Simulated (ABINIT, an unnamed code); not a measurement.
## Tb (P6_3/mmc): phonons and their coupling to the electrons

Wanted: the coupling constant λ of Tb (P6_3/mmc) at ambient pressure.

Main program and level: ABINIT 10.8.3; DFT PBE, scalar-relativistic, plane waves, PseudoDojo norm-conserving, 4f in core pseudopotentials.

This is a report of a sequence of runs, with most program output left out.

## 1. Set-up

Symmetry: P6_3/mmc, No. 194, hexagonal system. Conventional cell: a = 3.601 Å, b = 3.601 Å, c = 5.694 Å, α = 90.00°, β = 90.00°, γ = 120.00°. Nearest to Tb lie 12 Tb at 3.53 to 3.60 Å.

## 2. A probe with smearing

A first run with smearing and empty bands tells whether the crystal has a gap, which decides between fixed occupations and smearing later on.

Contents of probe.abi:

```
# ground state
tolvrs 1.0d-08
prtden 1
prtwf 1

# basis, mesh and filling
ecut 21.0
ngkpt 6 6 4
nshiftk 1
shiftk 0.0 0.0 0.0
istwfk *1
occopt 7
tsmear 0.005
nband 18
nstep 100
diemac 9.0
prtebands 0
prtgsr 0

# cell and atoms
acell 3*1.0 Angstrom
rprim 
    3.601 0.0 0.0
    -1.8005 3.118557479 0.0
    0.0 0.0 5.6936
ntypat 1
znucl 65
natom 2
typat 1 1
xred 
    1/3 2/3 0.25
    2/3 1/3 0.75
pp_dirpath "./pseudo"
pseudos "Tb.upf"
```

On the command line:

```console
$ OMP_NUM_THREADS=1 mpirun -n 4 abinit probe.abi > probe.log
```

Wall time 7.2 s (4 MPI ranks of Arm Neoverse V1, shared host).

Read from the output:

```
volume per atom   : 31.97 Å³
pressure          : -0.3230 GPa
gap on the k-mesh : 0 eV
```

No gap opens on this mesh, so smearing is kept; the printed pressure holds the stress of the finite basis too.

## 3. Relaxation

The harmonic expansion needs vanishing forces, and a free crystal bears no stress, so cell and atoms are brought to rest. Stress is more sensitive to the basis than forces are: the last 3 Ha under the cutoff are smoothed with ecutsm, and the cutoff is raised above that of the later runs.

Contents of relax.abi:

```
# relaxation
ionmov 2
optcell 2
dilatmx 1.08
ntime 40
tolmxf 1.0d-05
tolvrs 1.0d-14
prtwf 0
prtden 0
chksymtnons 0

# basis, mesh and filling
ecut 27.0
ecutsm 3.0
ngkpt 9 9 6
nshiftk 1
shiftk 0.0 0.0 0.0
istwfk *1
occopt 7
tsmear 0.01
nband 18
nstep 100
diemac 1000000.0
prtebands 0
prtgsr 0

# cell and atoms
acell 3*1.0 Angstrom
rprim 
    3.601 0.0 0.0
    -1.8005 3.118557479 0.0
    0.0 0.0 5.6936
ntypat 1
znucl 65
natom 2
typat 1 1
xred 
    1/3 2/3 0.25
    2/3 1/3 0.75
pp_dirpath "./pseudo"
pseudos "Tb.upf"
```

On the command line:

```console
$ OMP_NUM_THREADS=1 mpirun -n 4 abinit relax.abi > relax.log
```

Run time: 2.6 min. Hardware: 4 MPI ranks; 10 min of CPU time.

Step by step:

```csv
step,energy less that of the first step (eV),largest force (eV/Å),volume (Å³)
1,0.0000,0.0000,63.94
2,-0.0001,0.0000,64.00
3,-0.0007,0.0000,64.52
4,-0.0007,0.0000,64.53
5,-0.0008,0.0000,64.50
6,-0.0008,0.0000,64.47
7,-0.0008,0.0000,64.47
```

```csv
"conventional cell, symmetrised",before,after,change
a (Å),3.601,3.619,+0.5 %
b (Å),3.601,3.619,+0.5 %
c (Å),5.694,5.682,-0.2 %
volume (Å³/atom),31.97,32.23,+0.8 %
```

Final coordinates:

```xyz
2
Lattice="3.6195 0.0000 0.0000 -1.8097 3.1346 0.0000 0.0000 0.0000 5.6822" Properties=species:S:1:pos:R:3 pbc="T T T"
Tb    0.0000    2.0897    1.4205
Tb    1.8097    1.0449    4.2616
```

Read from the output:

```
volume per atom : 32.23 Å³
pressure        : -4.14e-5 GPa
```

The volume changes by +0.8 % in this run and stands +0.8 % from the first cell.

## 4. Self-consistent run for the response

The response is built on these wavefunctions, so the potential is converged far more tightly than an energy would need. Smearing stays on, as the first look found no gap above 0.3 eV.

Contents of gs.abi:

```
# ground state
tolvrs 1.0d-16
prtden 1
prtwf 1

# basis, mesh and filling
ecut 21.0
ngkpt 9 9 6
nshiftk 1
shiftk 0.0 0.0 0.0
istwfk *1
occopt 7
tsmear 0.01
nband 18
nstep 100
diemac 1000000.0
prtebands 0
prtgsr 0

# cell and atoms
acell 3*1.0 Angstrom
rprim 
    3.61949028 0.0 0.0
    -1.80974514 3.134570531 0.0
    0.0 0.0 5.682184591
ntypat 1
znucl 65
natom 2
typat 1 1
xred 
    1/3 2/3 0.25
    2/3 1/3 0.75
pp_dirpath "./pseudo"
pseudos "Tb.upf"
```

On the command line:

```console
$ OMP_NUM_THREADS=1 mpirun -n 4 abinit gs.abi > gs.log
```

Run time: 17 s. Hardware: 4 MPI ranks.

This step gave:

```
pressure : -0.6239 GPa
```

The cell stands at -0.62 GPa: the relaxation ran with a smoothed and higher cutoff, and the difference is a stress of the finite basis.

## 5. Linear response at Γ

At q = 0 one unit cell holds all displacements. The response is solved for single atoms along the cell's directions, and symmetry skips those that follow from others. The crystal is treated as a metal, which screens a static field, so no field response is asked.

Contents of dfpt_gamma.abi:

```

# common to the responses
getwfk_filepath "gso_WFK"
kptopt 2
nqpt 1
qpt 0.0 0.0 0.0
asr 0
chneut 0

# displacements
rfphon 1
rfatpol 1 2
rfdir 1 1 1
tolvrs 1.0d-10
prtwf 0
prtpot 1

# basis, mesh and filling
ecut 21.0
ngkpt 9 9 6
nshiftk 1
shiftk 0.0 0.0 0.0
istwfk *1
occopt 7
tsmear 0.01
nband 18
nstep 100
diemac 1000000.0
prtebands 0
prtgsr 0

# cell and atoms
acell 3*1.0 Angstrom
rprim 
    3.61949028 0.0 0.0
    -1.80974514 3.134570531 0.0
    0.0 0.0 5.682184591
ntypat 1
znucl 65
natom 2
typat 1 1
xred 
    1/3 2/3 0.25
    2/3 1/3 0.75
pp_dirpath "./pseudo"
pseudos "Tb.upf"
```

On the command line:

```console
$ OMP_NUM_THREADS=1 mpirun -n 4 abinit dfpt_gamma.abi > dfpt_gamma.log
```

It took 76 s on 4 MPI ranks.

This step gave:

- largest acoustic frequency at the zone centre before the sum rule: -1.57 cm⁻¹
- highest optical zone-centre mode (no LO-TO term): 103.9 cm⁻¹
- lowest optical zone-centre mode: 61.33 cm⁻¹

The acoustic modes at Γ come out as far as 1.6 cm⁻¹ from zero, where they should vanish, a small numerical error.

## 6. Phonons on a q mesh

Linear response treats each wavevector of the 3×3×2 mesh in the unit cell; the first-order potentials are kept for the electron-phonon matrix elements.

Contents of dfpt_q.abi:

```
ndtset 5

# wavevectors
qpt1 0.3333333333 0.0 0.0
qpt2 0.3333333333 0.3333333333 0.0
qpt3 0.0 0.0 0.5
qpt4 0.3333333333 0.0 0.5
qpt5 0.3333333333 0.3333333333 0.5

# displacements
getwfk_filepath "gso_WFK"
getwfq_filepath "gso_WFK"
kptopt 3
nqpt 1
rfphon 1
rfatpol 1 2
rfdir 1 1 1
tolvrs 1.0d-10
prtwf 0
prtpot 1

# basis, mesh and filling
ecut 21.0
ngkpt 9 9 6
nshiftk 1
shiftk 0.0 0.0 0.0
istwfk *1
occopt 7
tsmear 0.01
nband 18
nstep 100
diemac 1000000.0
prtebands 0
prtgsr 0

# cell and atoms
acell 3*1.0 Angstrom
rprim 
    3.61949028 0.0 0.0
    -1.80974514 3.134570531 0.0
    0.0 0.0 5.682184591
ntypat 1
znucl 65
natom 2
typat 1 1
xred 
    1/3 2/3 0.25
    2/3 1/3 0.75
pp_dirpath "./pseudo"
pseudos "Tb.upf"
```

On the command line:

```console
$ OMP_NUM_THREADS=1 mpirun -n 4 abinit dfpt_q.abi > dfpt_q.log
```

Wall time 28 min (4 MPI ranks); 1.8 h of CPU time.

Numbers from this step:

* lowest mode on the q mesh (acoustic ones at the zone centre apart): 45.26 cm⁻¹

Frequencies (cm⁻¹) before the sum rule at the irreducible wavevectors but Γ, which is solved apart; negative means imaginary. Frequencies by wavevector:

```csv
q (fractions),star,mode 1,mode 2,mode 3,mode 4,mode 5,mode 6
0.3333 0 0,6,48.41,51.56,83.54,86.17,91.36,101.9
0.3333 0.3333 0,2,76.07,76.07,76.72,76.72,92.69,101
0 0 0.5,1,45.26,45.26,45.26,45.26,80.86,80.86
0.3333 0 0.5,6,64.15,64.15,67.83,67.83,99.08,99.08
0.3333 0.3333 0.5,2,45.81,45.81,95.57,95.57,100.1,100.1
```

## 7. Interpolated phonon bands

anaddb transforms the dynamical matrices to force constants and back along the path; points of the mesh come back as solved, but for the sum rule and, in polar crystals, the LO-TO term at Γ; the rest is interpolation.

Contents of anaddb.abi:

```
ddb_filepath "all_DDB"
output_file "anaddb.abo"
outdata_prefix "anaddb"
ifcflag 1
ngqpt 3 3 2
nqshft 1
q1shft 0.0 0.0 0.0
asr 1
chneut 0
dipdip 0
dipquad 0
quadquad 0
enunit 0
eivec 0
nph1l 93
qph1l 
    0.0 0.0 0.0 1.0
    0.05 0.0 0.0 1.0
    0.1 0.0 0.0 1.0
    0.15 0.0 0.0 1.0
    0.2 0.0 0.0 1.0
    0.25 0.0 0.0 1.0
    0.3 0.0 0.0 1.0
    0.35 0.0 0.0 1.0
    0.4 0.0 0.0 1.0
    0.45 0.0 0.0 1.0
    0.5 0.0 0.0 1.0
    0.48333333 0.03333333 0.0 1.0
    0.46666667 0.06666667 0.0 1.0
    0.45 0.1 0.0 1.0
    0.43333333 0.13333333 0.0 1.0
    0.41666667 0.16666667 0.0 1.0
    0.4 0.2 0.0 1.0
    0.38333333 0.23333333 0.0 1.0
    0.36666667 0.26666667 0.0 1.0
    0.35 0.3 0.0 1.0
    0.33333333 0.33333333 0.0 1.0
    0.3 0.3 0.0 1.0
    0.26666667 0.26666667 0.0 1.0
    0.23333333 0.23333333 0.0 1.0
    0.2 0.2 0.0 1.0
    0.16666667 0.16666667 0.0 1.0
    0.13333333 0.13333333 0.0 1.0
    0.1 0.1 0.0 1.0
    0.06666667 0.06666667 0.0 1.0
    0.03333333 0.03333333 0.0 1.0
    0.0 0.0 0.0 1.0
    0.0 0.0 0.05 1.0
    0.0 0.0 0.1 1.0
    0.0 0.0 0.15 1.0
    0.0 0.0 0.2 1.0
    0.0 0.0 0.25 1.0
    0.0 0.0 0.3 1.0
    0.0 0.0 0.35 1.0
    0.0 0.0 0.4 1.0
    0.0 0.0 0.45 1.0
    0.0 0.0 0.5 1.0
    0.05 0.0 0.5 1.0
    0.1 0.0 0.5 1.0
    0.15 0.0 0.5 1.0
    0.2 0.0 0.5 1.0
    0.25 0.0 0.5 1.0
    0.3 0.0 0.5 1.0
    0.35 0.0 0.5 1.0
    0.4 0.0 0.5 1.0
    0.45 0.0 0.5 1.0
    0.5 0.0 0.5 1.0
    0.48333333 0.03333333 0.5 1.0
    0.46666667 0.06666667 0.5 1.0
    0.45 0.1 0.5 1.0
    0.43333333 0.13333333 0.5 1.0
    0.41666667 0.16666667 0.5 1.0
    0.4 0.2 0.5 1.0
    0.38333333 0.23333333 0.5 1.0
    0.36666667 0.26666667 0.5 1.0
    0.35 0.3 0.5 1.0
    0.33333333 0.33333333 0.5 1.0
    0.3 0.3 0.5 1.0
    0.26666667 0.26666667 0.5 1.0
    0.23333333 0.23333333 0.5 1.0
    0.2 0.2 0.5 1.0
    0.16666667 0.16666667 0.5 1.0
    0.13333333 0.13333333 0.5 1.0
    0.1 0.1 0.5 1.0
    0.06666667 0.06666667 0.5 1.0
    0.03333333 0.03333333 0.5 1.0
    0.0 0.0 0.5 1.0
    0.5 0.0 0.5 1.0
    0.5 0.0 0.45 1.0
    0.5 0.0 0.4 1.0
    0.5 0.0 0.35 1.0
    0.5 0.0 0.3 1.0
    0.5 0.0 0.25 1.0
    0.5 0.0 0.2 1.0
    0.5 0.0 0.15 1.0
    0.5 0.0 0.1 1.0
    0.5 0.0 0.05 1.0
    0.5 0.0 0.0 1.0
    0.33333333 0.33333333 0.5 1.0
    0.33333333 0.33333333 0.45 1.0
    0.33333333 0.33333333 0.4 1.0
    0.33333333 0.33333333 0.35 1.0
    0.33333333 0.33333333 0.3 1.0
    0.33333333 0.33333333 0.25 1.0
    0.33333333 0.33333333 0.2 1.0
    0.33333333 0.33333333 0.15 1.0
    0.33333333 0.33333333 0.1 1.0
    0.33333333 0.33333333 0.05 1.0
    0.33333333 0.33333333 0.0 1.0
```

Contents of mrgddb.in:

```
all_DDB
merged
6
dfpt_gammao_DDB
dfpt_qo_DS1_DDB
dfpt_qo_DS2_DDB
dfpt_qo_DS3_DDB
dfpt_qo_DS4_DDB
dfpt_qo_DS5_DDB
```

On the command line:

```console
$ mrgddb < mrgddb.in > mrgddb.log
$ OMP_NUM_THREADS=1 anaddb anaddb.abi > anaddb.log
```

Run time: 0.54 s. Hardware: 1 thread.

This step gave:

* lowest frequency on the path: 0 cm⁻¹

Anaddb. Phonon branches along the path, in cm⁻¹:

```csv
point,branch 1,branch 2,branch 3,branch 4,branch 5,branch 6
Γ,0,0,0,61,61,104
halfway,42,43,69,79,84,104
M,53,58,92,96,97,98
halfway,63,63,84,92,95,100
K,76,76,77,77,93,101
halfway,48,56,65,86,87,102
Γ,0,0,0,61,61,104
halfway,25,25,46,57,57,99
A,45,45,45,45,81,81
halfway,62,62,63,63,91,91
L,64,64,72,72,107,107
halfway,52,52,85,85,105,105
H,46,46,96,96,100,100
halfway,56,56,73,73,93,93
A,45,45,45,45,81,81
jump to L,64,64,72,72,107,107
halfway,57,58,81,86,102,106
M,53,58,92,96,97,98
jump to H,46,46,96,96,100,100
halfway,56,56,93,94,94,99
K,76,76,77,77,93,101
```

All branches are real along the path.

## 8. Density of states

Sums over the zone need many more wavevectors than were solved, so the interpolation is sampled on a dense mesh.

Contents of anaddb.abi:

```
ddb_filepath "all_DDB"
output_file "anaddb.abo"
outdata_prefix "anaddb"
ifcflag 1
ngqpt 3 3 2
nqshft 1
q1shft 0.0 0.0 0.0
asr 1
chneut 0
dipdip 0
dipquad 0
quadquad 0
prtdos 2
ng2qpt 14 14 8
dosdeltae 4.5563e-06
ntemper 11
temperinc 100.0
tempermin 0.0
```

On the command line:

```console
$ OMP_NUM_THREADS=1 anaddb anaddb.abi > anaddb.log
```

Elapsed: 0.55 s, on 1 thread.

Read from the output:

```
share of modes beyond 3i cm⁻¹ on the dense interpolated mesh : 0
zero-point energy per atom                                   : 14.04 meV
heat capacity at 300 K                                       : 24.65 J/(mol atoms K)
vibrational entropy at 300 K                                 : 51.47 J/(mol atoms K)
```

The phonon density of states has structure finer than the step of the table below, so its rows give means over 5 cm⁻¹, whole bins alone (the curve runs from -30 to 134 cm⁻¹). Peaks (cm⁻¹: height): 53.0: 0.117, 102.0: 0.211.

Tetrahedra. The phonon density of states by wavenumber; means over each step:

wavenumber (cm⁻¹), phonon density of states (1/cm⁻¹/cell) and a bar:
```
        0      0.000 
        5      0.000 
       10      0.000 
       15      0.001 
       20      0.003 #
       25      0.005 #
       30      0.008 ##
       35      0.012 ##
       40      0.019 ####
       45      0.037 #######
       50      0.103 ####################
       55      0.100 ####################
       60      0.090 ##################
       65      0.076 ###############
       70      0.068 #############
       75      0.081 ################
       80      0.095 ###################
       85      0.084 #################
       90      0.094 ###################
       95      0.090 ##################
      100      0.151 ##############################
      105      0.081 ################
      110      0.001 
      115      0.000
```

Harmonic thermodynamic functions per atom, summed over the density of states scaled to three modes an atom; melting is ignored. Thermodynamic functions:

```csv
T (K),F_vib (meV/atom),S (J/mol-atom/K),C_V (J/mol-atom/K)
0,14.04,0,0
50,12.09,11.19,16.99
100,2.41,25.18,22.51
200,-33.03,41.53,24.3
300,-81.56,51.47,24.65
400,-138.8,58.58,24.78
500,-202.4,64.11,24.84
600,-271.3,68.65,24.87
700,-344.5,72.48,24.89
800,-421.4,75.81,24.9
900,-501.5,78.74,24.91
1000,-584.5,81.36,24.92
```

At 300 K the heat capacity has reached 99 % of the Dulong-Petit value.

## 9. Levels on a dense mesh

The coupling is a sum over pairs of states at the Fermi level and needs a much denser mesh than the density does.

Contents of nscf.abi:

```
# bands on a dense mesh
iscf -2
getden_filepath "gso_DEN"
tolwfr 1.0d-16
nbdbuf 2
prtwf 1

# basis, mesh and filling
ecut 21.0
ngkpt 18 18 12
nshiftk 1
shiftk 0.0 0.0 0.0
istwfk *1
occopt 7
tsmear 0.01
nband 18
nstep 100
diemac 1000000.0
prtebands 0
prtgsr 0

# cell and atoms
acell 3*1.0 Angstrom
rprim 
    3.61949028 0.0 0.0
    -1.80974514 3.134570531 0.0
    0.0 0.0 5.682184591
ntypat 1
znucl 65
natom 2
typat 1 1
xred 
    1/3 2/3 0.25
    2/3 1/3 0.75
pp_dirpath "./pseudo"
pseudos "Tb.upf"
```

On the command line:

```console
$ OMP_NUM_THREADS=1 mpirun -n 4 abinit nscf.abi > nscf.log
```

The job ended after 68 s (4 MPI ranks).

## 10. Coupling on the Fermi surface

The double-delta sum over the Fermi surface is done by tetrahedra, which need no width.

Contents of eph.abi:

```
# electron-phonon driver
optdriver 7
eph_task 1
getwfk_filepath "nscfo_WFK"
getddb_filepath "all_DDB"
getdvdb_filepath "all_DVDB"
ddb_ngqpt 3 3 2
eph_intmeth 2
eph_fsewin 0.15
symdynmat 0
dipdip 0
dipquad 0
quadquad 0
ph_ngqpt 12 12 12
ph_nqshift 1
ph_qshift 0.0 0.0 0.0
ph_intmeth 1
ph_smear 3.0 meV
ph_ndivsm 8
ph_nqpath 8
ph_qpath 
    0.0 0.0 0.0
    0.5 0.0 0.0
    0.33333333 0.33333333 0.0
    0.0 0.0 0.0
    0.0 0.0 0.5
    0.5 0.0 0.5
    0.33333333 0.33333333 0.5
    0.0 0.0 0.5
prtphdos 0

# basis, mesh and filling
ecut 21.0
ngkpt 18 18 12
nshiftk 1
shiftk 0.0 0.0 0.0
istwfk *1
occopt 7
tsmear 0.01
nband 18
nstep 100
diemac 1000000.0
prtebands 0
prtgsr 0

# cell and atoms
acell 3*1.0 Angstrom
rprim 
    3.61949028 0.0 0.0
    -1.80974514 3.134570531 0.0
    0.0 0.0 5.682184591
ntypat 1
znucl 65
natom 2
typat 1 1
xred 
    1/3 2/3 0.25
    2/3 1/3 0.75
pp_dirpath "./pseudo"
pseudos "Tb.upf"
```

On the command line:

```console
$ mrgdv merge all_DVDB dfpt_gammao_POT1 dfpt_gammao_POT3 dfpt_qo_DS1_POT1 dfpt_qo_DS1_POT2 dfpt_qo_DS1_POT3 dfpt_qo_DS2_POT1 dfpt_qo_DS2_POT3 dfpt_qo_DS3_POT1 dfpt_qo_DS3_POT3 dfpt_qo_DS4_POT1 dfpt_qo_DS4_POT2 dfpt_qo_DS4_POT3 dfpt_qo_DS5_POT1 dfpt_qo_DS5_POT3
$ OMP_NUM_THREADS=1 mpirun -n 4 abinit eph.abi > eph.log
```

Elapsed: 4.5 min, on 4 MPI ranks.

Read from the output:

| Quantity | Value |
| --- | --- |
| electron-phonon coupling constant | 0.9232 |
| density of states at the Fermi level | 3.792 states/eV/cell |
| logarithmic mean frequency weighted by the coupling | 101.3 K |

Couplings of single modes at the solved wavevectors; frequencies and widths converted from Hartree. Mode couplings:

```csv
q (fractions),mode,frequency (cm⁻¹),lambda,linewidth (GHz)
0 0 0,4,61.3,0.6678,111.2
0 0 0,5,61.3,0.6979,116.2
0 0 0,6,103.9,0.1878,89.86
0.3333 0 0,1,48.4,0.1332,13.83
0.3333 0 0,2,51.6,0.0809,9.53
0.3333 0 0,3,83.5,0.3365,104
0.3333 0 0,4,86.2,0.0564,18.55
0.3333 0 0,5,91.4,0.2914,107.7
0.3333 0 0,6,102,0.0424,19.52
0.3333 0.3333 0,1,76.1,0.3194,81.83
0.3333 0.3333 0,2,76.1,0.3108,79.63
0.3333 0.3333 0,3,76.7,0.1573,41.02
0.3333 0.3333 0,4,76.7,0.1437,37.47
0.3333 0.3333 0,5,92.7,0.0372,14.15
0.3333 0.3333 0,6,101,0.1861,84.03
0 0 0.5,1,45.3,0.0635,5.76
0 0 0.5,2,45.3,0.0632,5.73
0 0 0.5,3,45.3,0.063,5.71
0 0 0.5,4,45.3,0.0637,5.78
0 0 0.5,5,80.9,0.1177,34.07
0 0 0.5,6,80.9,0.1177,34.07
0.3333 0 0.5,1,64.2,0.1549,28.23
0.3333 0 0.5,2,64.2,0.1548,28.23
0.3333 0 0.5,3,67.8,0.1172,23.88
0.3333 0 0.5,4,67.8,0.1172,23.88
0.3333 0 0.5,5,99.1,0.0595,25.85
0.3333 0 0.5,6,99.1,0.0595,25.85
0.3333 0.3333 0.5,1,45.8,0.5029,46.76
0.3333 0.3333 0.5,2,45.8,0.4985,46.35
0.3333 0.3333 0.5,3,95.6,0.0784,31.71
0.3333 0.3333 0.5,4,95.6,0.0765,30.94
0.3333 0.3333 0.5,5,100.1,0.0822,36.52
0.3333 0.3333 0.5,6,100.1,0.0829,36.81
```

The run also writes an interpolated α²F; it is smeared by 3 meV, which distorts soft spectra, and is not used here.

λ sums to 0.92 on the q mesh, where the acoustic modes at Γ count as zero; the strongest single coupling, 0.70, is that of mode 5 at q = (0 0 0) (the Gaussian sums give totals of 0.80 and 0.59), a spike that the Gaussian sums don't show.

## 11. Coupling on the Fermi surface

The same sum with Gaussians of 0.14 eV shows how far λ hangs on the way of summing.

Edit eph.abi of step 10 so:

```diff
@@ -7,3 +7,4 @@
 ddb_ngqpt 3 3 2
-eph_intmeth 2
+eph_intmeth 1
+eph_fsmear 0.005
 eph_fsewin 0.15
```

On the command line:

```console
$ OMP_NUM_THREADS=1 mpirun -n 4 abinit eph.abi > eph.log
```

It took 5 min on 4 MPI ranks.

Read from the output:

```
electron-phonon coupling constant                   : 0.7951
logarithmic mean frequency weighted by the coupling : 97.7 K
```

Couplings of single modes at the solved wavevectors; frequencies and widths converted from Hartree. Mode couplings:

```csv
q (fractions),mode,frequency (cm⁻¹),lambda,linewidth (GHz)
0 0 0,4,61.3,0.2738,45.59
0 0 0,5,61.3,0.2738,45.59
0 0 0,6,103.9,0.117,55.98
0.3333 0 0,1,48.4,0.1433,14.87
0.3333 0 0,2,51.6,0.1155,13.6
0.3333 0 0,3,83.5,0.1151,35.56
0.3333 0 0,4,86.2,0.0791,26
0.3333 0 0,5,91.4,0.146,53.95
0.3333 0 0,6,102,0.0537,24.73
0.3333 0.3333 0,1,76.1,0.2046,52.43
0.3333 0.3333 0,2,76.1,0.2046,52.43
0.3333 0.3333 0,3,76.7,0.1643,42.83
0.3333 0.3333 0,4,76.7,0.1643,42.83
0.3333 0.3333 0,5,92.7,0.0566,21.53
0.3333 0.3333 0,6,101,0.1059,47.8
0 0 0.5,1,45.3,0.0755,6.85
0 0 0.5,2,45.3,0.0755,6.85
0 0 0.5,3,45.3,0.0755,6.85
0 0 0.5,4,45.3,0.0755,6.85
0 0 0.5,5,80.9,0.0945,27.36
0 0 0.5,6,80.9,0.0945,27.36
0.3333 0 0.5,1,64.2,0.1777,32.39
0.3333 0 0.5,2,64.2,0.1777,32.39
0.3333 0 0.5,3,67.8,0.1363,27.77
0.3333 0 0.5,4,67.8,0.1363,27.77
0.3333 0 0.5,5,99.1,0.0741,32.24
0.3333 0 0.5,6,99.1,0.0741,32.24
0.3333 0.3333 0.5,1,45.8,0.5234,48.66
0.3333 0.3333 0.5,2,45.8,0.5234,48.66
0.3333 0.3333 0.5,3,95.6,0.0877,35.47
0.3333 0.3333 0.5,4,95.6,0.0877,35.47
0.3333 0.3333 0.5,5,100.1,0.0845,37.53
0.3333 0.3333 0.5,6,100.1,0.0845,37.53
```

The run also writes an interpolated α²F; it is smeared by 3 meV, which distorts soft spectra, and is not used here.

λ sums to 0.80 on the q mesh, where the acoustic modes at Γ count as zero, against 0.92 by tetrahedra; the strongest single coupling, 0.52, is that of mode 1 at q = (0.3333 0.3333 0.5).

(Continued in part 2 of 2.)

[Host names and launcher messages were left out of these logs when they were recorded.]

[Logs are printed without paths, hosts, clocks, repeated set-up lines and the standing remarks that a program may print on its own settings, such as how far it seeks lower states.]

[Hosts, paths, dates, database ids (printed as entryN), source tags and the programs' standing remarks are cut or masked in the printed files.]
